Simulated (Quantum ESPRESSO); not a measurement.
# Carriers in K2Te, part 5 of 6

Aim: where do the bands of K2Te have their extrema, how heavy are electrons and holes, and what Seebeck coefficient follows?

Quantum ESPRESSO 7.5; DFT LDA, scalar-relativistic, plane waves, GBRV ultrasoft pseudopotentials.

So far, gap on the ground-state mesh (eV): step 2 (a first look on a coarse mesh) 1.96; step 3 (relaxation) 2.19. The relaxed cell has a = 7.873 Å (conventional setting).

The database entry behind the starting cell differs from later determinations by our own check (0.1 to 0.3 % short, probably kX units), so it need not match the best structure at ambient conditions.

## (7) Search between mesh points

An extremum need not lie on a mesh point. Small steps around each candidate give slope and curvature, and a Newton step moves towards the true extremum.

bands.in

```
&control
  verbosity = 'high'
   calculation = 'bands'
   prefix = 'x'
   outdir = './tmp'
   pseudo_dir = './pseudo'
/
&system
  nbnd = 21
   ibrav = 0
   nat = 3
   ntyp = 2
   ecutwfc = 40.0
   ecutrho = 240.0
   occupations = 'fixed'
/
&electrons
  diago_full_acc = .true.
  diago_thr_init = 1.0d-9
   conv_thr = 1.0d-12
   mixing_beta = 0.7
   electron_maxstep = 100
/
ATOMIC_SPECIES
 K      39.0983  K.upf
 Te    127.6000  Te.upf
CELL_PARAMETERS angstrom
     0.000000000    3.936722228    3.936722228
     3.936722228    0.000000000    3.936722228
     3.936722228    3.936722228    0.000000000
ATOMIC_POSITIONS crystal
 K      0.250000000   0.250000000   0.250000000
 K      0.750000000   0.750000000   0.750000000
 Te     0.000000000   0.000000000   0.000000000
K_POINTS crystal
 19
   0.000000000  0.357142857 -0.357142857 1
   0.000000000  0.388072336 -0.326213378 1
   0.030929479  0.357142857 -0.326213378 1
   0.030929479  0.388072336 -0.357142857 1
   0.021870444  0.379013301 -0.313401969 1
  -0.021870444  0.379013301 -0.357142857 1
   0.021870444  0.400883745 -0.335272413 1
  -0.021870444  0.357142857 -0.335272413 1
   0.043740888  0.379013301 -0.335272413 1
   0.000000000  0.335272413 -0.335272413 1
   0.000000000  0.326213378 -0.388072336 1
  -0.030929479  0.357142857 -0.388072336 1
  -0.030929479  0.326213378 -0.357142857 1
  -0.021870444  0.335272413 -0.400883745 1
   0.021870444  0.335272413 -0.357142857 1
  -0.021870444  0.313401969 -0.379013301 1
   0.021870444  0.357142857 -0.379013301 1
  -0.043740888  0.335272413 -0.379013301 1
   0.000000000  0.379013301 -0.379013301 1
```

Run with:

```
$ OMP_NUM_THREADS=1 mpirun -n 4 pw.x -nk 4 -in bands.in > bands.out
```

Log:

```text
[banner, memory and clock lines left out]
Program PWSCF v.7.5

     Atomic positions and unit cell read from directory:
     ./tmp/x.save/

     Message from routine setup:
     using ibrav=0 with symmetry is DISCOURAGED, use correct ibrav instead

     G-vector sticks info

     bravais-lattice index     =            0
     lattice parameter (alat)  =      10.5208  a.u.
     unit-cell volume          =     823.4380 (a.u.)^3
     number of atoms/cell      =            3
     number of atomic types    =            2
     number of electrons       =        24.00
     number of Kohn-Sham states=           21
     kinetic-energy cutoff     =      40.0000  Ry
     charge density cutoff     =     240.0000  Ry
     Exchange-correlation= SLA  PZ   NOGX NOGC
                           (   1   1   0   0   0   0   0)

     celldm(1)=  10.520797  celldm(2)=   0.000000  celldm(3)=   0.000000
     celldm(4)=   0.000000  celldm(5)=   0.000000  celldm(6)=   0.000000

     crystal axes: (cart. coord. in units of alat)
               a(1) = (   0.000000   0.707107   0.707107 )
               a(2) = (   0.707107   0.000000   0.707107 )
               a(3) = (   0.707107   0.707107   0.000000 )

     reciprocal axes: (cart. coord. in units 2 pi/alat)
               b(1) = ( -0.707107  0.707107  0.707107 )
               b(2) = (  0.707107 -0.707107  0.707107 )
               b(3) = (  0.707107  0.707107 -0.707107 )

     PseudoPot. # 1 for K  read from file:
     ./pseudo/K.upf
     Pseudo is Ultrasoft + core correction, Zval =  9.0
     Using radial grid of  841 points,  6 beta functions with:
                l(1) =   0
                l(2) =   0
                l(3) =   1
                l(4) =   1
                l(5) =   2
                l(6) =   2
     Q(r) pseudized with  6 coefficients,  rinner =    1.500   1.500   1.500
                                                       1.500   1.500

     PseudoPot. # 2 for Te read from file:
     ./pseudo/Te.upf
     Pseudo is Ultrasoft + core correction, Zval =  6.0
     Using radial grid of  891 points,  5 beta functions with:
                l(1) =   0
                l(2) =   0
                l(3) =   1
                l(4) =   1
                l(5) =   2
     Q(r) pseudized with  6 coefficients,  rinner =    1.800   1.800   1.800
                                                       1.800   1.800

     atomic species   valence    mass     pseudopotential
     K                 9.00    39.09830     K ( 1.00)
     Te                6.00   127.60000     Te( 1.00)

     48 Sym. Ops., with inversion, found

   Cartesian axes

     site n.     atom                  positions (alat units)
         1        K      tau(   1) = (   0.3535534   0.3535534   0.3535534  )
         2        K      tau(   2) = (   1.0606602   1.0606602   1.0606602  )
         3        Te     tau(   3) = (   0.0000000   0.0000000   0.0000000  )

   Crystallographic axes

     site n.     atom                  positions (cryst. coord.)
         1        K      tau(   1) = (  0.2500000  0.2500000  0.2500000  )
         2        K      tau(   2) = (  0.7500000  0.7500000  0.7500000  )
         3        Te     tau(   3) = (  0.0000000  0.0000000  0.0000000  )

     number of k points=    19
                       cart. coord. in units 2pi/alat
        k(    1) = (   0.0000000  -0.5050763   0.5050763), wk =   0.1052632
        k(    2) = (   0.0437409  -0.5050763   0.5050763), wk =   0.1052632
        k(    3) = (   0.0000000  -0.4613354   0.5050763), wk =   0.1052632
        k(    4) = (   0.0000000  -0.5050763   0.5488172), wk =   0.1052632
        k(    5) = (   0.0309295  -0.4741468   0.5050763), wk =   0.1052632
        k(    6) = (   0.0309295  -0.5360058   0.5050763), wk =   0.1052632
        [...]

                       cryst. coord.
        k(    1) = (   0.0000000   0.3571429  -0.3571429), wk =   0.1052632
        k(    2) = (   0.0000000   0.3880723  -0.3262134), wk =   0.1052632
        k(    3) = (   0.0309295   0.3571429  -0.3262134), wk =   0.1052632
        k(    4) = (   0.0309295   0.3880723  -0.3571429), wk =   0.1052632
        k(    5) = (   0.0218704   0.3790133  -0.3134020), wk =   0.1052632
        k(    6) = (  -0.0218704   0.3790133  -0.3571429), wk =   0.1052632
        [...]

     Dense  grid:    51493 G-vectors     FFT dimensions: (  54,  54,  54)

     Smooth grid:    27989 G-vectors     FFT dimensions: (  45,  45,  45)

     Dynamical RAM for                 wfc:       1.13 MB

     Dynamical RAM for     wfc (w. buffer):       1.13 MB

     Dynamical RAM for           str. fact:       1.57 MB

     Dynamical RAM for           local pot:       0.00 MB

     Dynamical RAM for          nlocal pot:       2.63 MB

     Dynamical RAM for                qrad:       2.49 MB

     Dynamical RAM for          rho,v,vnew:       5.96 MB

     Dynamical RAM for           G-vectors:       3.16 MB

     Dynamical RAM for          h,s,v(r/c):       0.08 MB

     Dynamical RAM for          <psi|beta>:       0.02 MB

     Dynamical RAM for                 psi:       2.25 MB

     Dynamical RAM for                hpsi:       2.25 MB

     Dynamical RAM for                spsi:       2.25 MB

     Dynamical RAM for      wfcinit/wfcrot:       2.26 MB

     Dynamical RAM for           addusdens:      37.52 MB

     The potential is recalculated from file :
     ./tmp/x.save/charge-density

     Starting wfcs are   20 randomized atomic wfcs +    1 random wfcs

     Band Structure Calculation
     Davidson diagonalization with overlap

     Computing kpt #:     1  of     5 on this pool

     Computing kpt #:     2  of     5 on this pool

     Computing kpt #:     3  of     5 on this pool

     Computing kpt #:     4  of     5 on this pool

     Computing kpt #:     5  of     5 on this pool

     ethr =  1.00E-09,  avg # of iterations = 89.2

     End of band structure calculation

          k = 0.0000-0.5051 0.5051 (  3510 PWs)   bands (ev):

   -26.7359 -26.7323 -10.6386 -10.5470 -10.5339 -10.3896 -10.3816 -10.3335
    -6.2021   1.6103   1.8854   2.2584   5.6039   6.9452   7.9532   8.0961
     8.2792   8.8300   9.8580   9.9090  10.5464

          k = 0.0437-0.5051 0.5051 (  3513 PWs)   bands (ev):

   -26.7361 -26.7321 -10.6363 -10.5464 -10.5335 -10.3898 -10.3818 -10.3359
    -6.2034   1.6024   1.8970   2.2578   5.6188   6.9503   7.9203   8.0508
     8.3156   8.8406   9.8383   9.9140  10.5250

          k = 0.0000-0.4613 0.5051 (  3510 PWs)   bands (ev):

   -26.7347 -26.7335 -10.6331 -10.5472 -10.5202 -10.4047 -10.3827 -10.3353
    -6.2055   1.6679   1.8285   2.2565   5.6808   6.9941   7.8275   7.9685
     8.3449   8.7913   9.9168   9.9224  10.4024

          k = 0.0000-0.5051 0.5488 (  3509 PWs)   bands (ev):

   -26.7369 -26.7312 -10.6434 -10.5566 -10.5353 -10.3880 -10.3693 -10.3321
    -6.1992   1.5616   1.9388   2.2567   5.5300   6.9030   8.0844   8.1008
     8.3460   8.8692   9.7943   9.8861  10.7002

     [... levels at further points cut ...]
          k = 0.0000-0.5360 0.5360 (  3508 PWs)   bands (ev):

   -26.7374 -26.7307 -10.6453 -10.5532 -10.5438 -10.3785 -10.3723 -10.3316
    -6.1985   1.5376   1.9653   2.2583   5.5010   6.8702   8.1471   8.2217
     8.2624   8.8800   9.7706   9.8790  10.6867

     XML data file, pseudopotentials, collected wavefunctions
```

The job ended after 10 s (4 MPI ranks of Arm Neoverse V2, shared host; peak memory 0.09 GiB; 41 s of CPU time).

## (8) Search between mesh points

bands.in

```
&control
  verbosity = 'high'
   calculation = 'bands'
   prefix = 'x'
   outdir = './tmp'
   pseudo_dir = './pseudo'
/
&system
  nbnd = 21
   ibrav = 0
   nat = 3
   ntyp = 2
   ecutwfc = 40.0
   ecutrho = 240.0
   occupations = 'fixed'
/
&electrons
  diago_full_acc = .true.
  diago_thr_init = 1.0d-9
   conv_thr = 1.0d-12
   mixing_beta = 0.7
   electron_maxstep = 100
/
ATOMIC_SPECIES
 K      39.0983  K.upf
 Te    127.6000  Te.upf
CELL_PARAMETERS angstrom
     0.000000000    3.936722228    3.936722228
     3.936722228    0.000000000    3.936722228
     3.936722228    3.936722228    0.000000000
ATOMIC_POSITIONS crystal
 K      0.250000000   0.250000000   0.250000000
 K      0.750000000   0.750000000   0.750000000
 Te     0.000000000   0.000000000   0.000000000
K_POINTS crystal
 19
   0.000000000  0.362283913 -0.362283913 1
   0.000000000  0.372593739 -0.351974087 1
   0.010309826  0.362283913 -0.351974087 1
   0.010309826  0.372593739 -0.362283913 1
   0.007290148  0.369574061 -0.347703617 1
  -0.007290148  0.369574061 -0.362283913 1
   0.007290148  0.376864209 -0.354993765 1
  -0.007290148  0.362283913 -0.354993765 1
   0.014580296  0.369574061 -0.354993765 1
   0.000000000  0.354993765 -0.354993765 1
   0.000000000  0.351974087 -0.372593739 1
  -0.010309826  0.362283913 -0.372593739 1
  -0.010309826  0.351974087 -0.362283913 1
  -0.007290148  0.354993765 -0.376864209 1
   0.007290148  0.354993765 -0.362283913 1
  -0.007290148  0.347703617 -0.369574061 1
   0.007290148  0.362283913 -0.369574061 1
  -0.014580296  0.354993765 -0.369574061 1
   0.000000000  0.369574061 -0.369574061 1
```

Log:

```text
[banner, memory and clock lines left out]
Program PWSCF v.7.5

     Atomic positions and unit cell read from directory:
     ./tmp/x.save/

     Message from routine setup:
     using ibrav=0 with symmetry is DISCOURAGED, use correct ibrav instead

     G-vector sticks info

     bravais-lattice index     =            0
     lattice parameter (alat)  =      10.5208  a.u.
     unit-cell volume          =     823.4380 (a.u.)^3
     number of atoms/cell      =            3
     number of atomic types    =            2
     number of electrons       =        24.00
[...]
8.2799   8.8436   9.8344   9.9033  10.5971

          k =-0.0000-0.4978 0.5123 (  3510 PWs)   bands (ev):

[...]
8.2879   8.8302   9.8577   9.9087  10.5472

          k =-0.0000-0.5123 0.5269 (  3506 PWs)   bands (ev):

[...]
8.2824   8.8547   9.8153   9.8956  10.6521

     [... levels at further points cut ...]
          k =-0.0000-0.5227 0.5227 (  3508 PWs)   bands (ev):

   -26.7368 -26.7314 -10.6425 -10.5506 -10.5397 -10.3832 -10.3762 -10.3324
    -6.1998   1.5682   1.9306   2.2584   5.5438   6.9048   8.0619   8.1650
     8.2690   8.8592   9.8070   9.8929  10.6717

     XML data file, pseudopotentials, collected wavefunctions
```

It took 10 s on 4 MPI ranks; peak memory 0.09 GiB.

(Part 5 of 6 ends here.)

[Launcher and loader lines and one remark on files are left out of these logs.]

[Logs are printed without paths, hosts, clocks, repeated set-up lines and the standing remarks that a program may print on its own settings, such as how far it seeks lower states.]

[Hosts, paths, dates, database ids (printed as entryN), source tags and the programs' standing remarks are cut or masked in the printed files.]
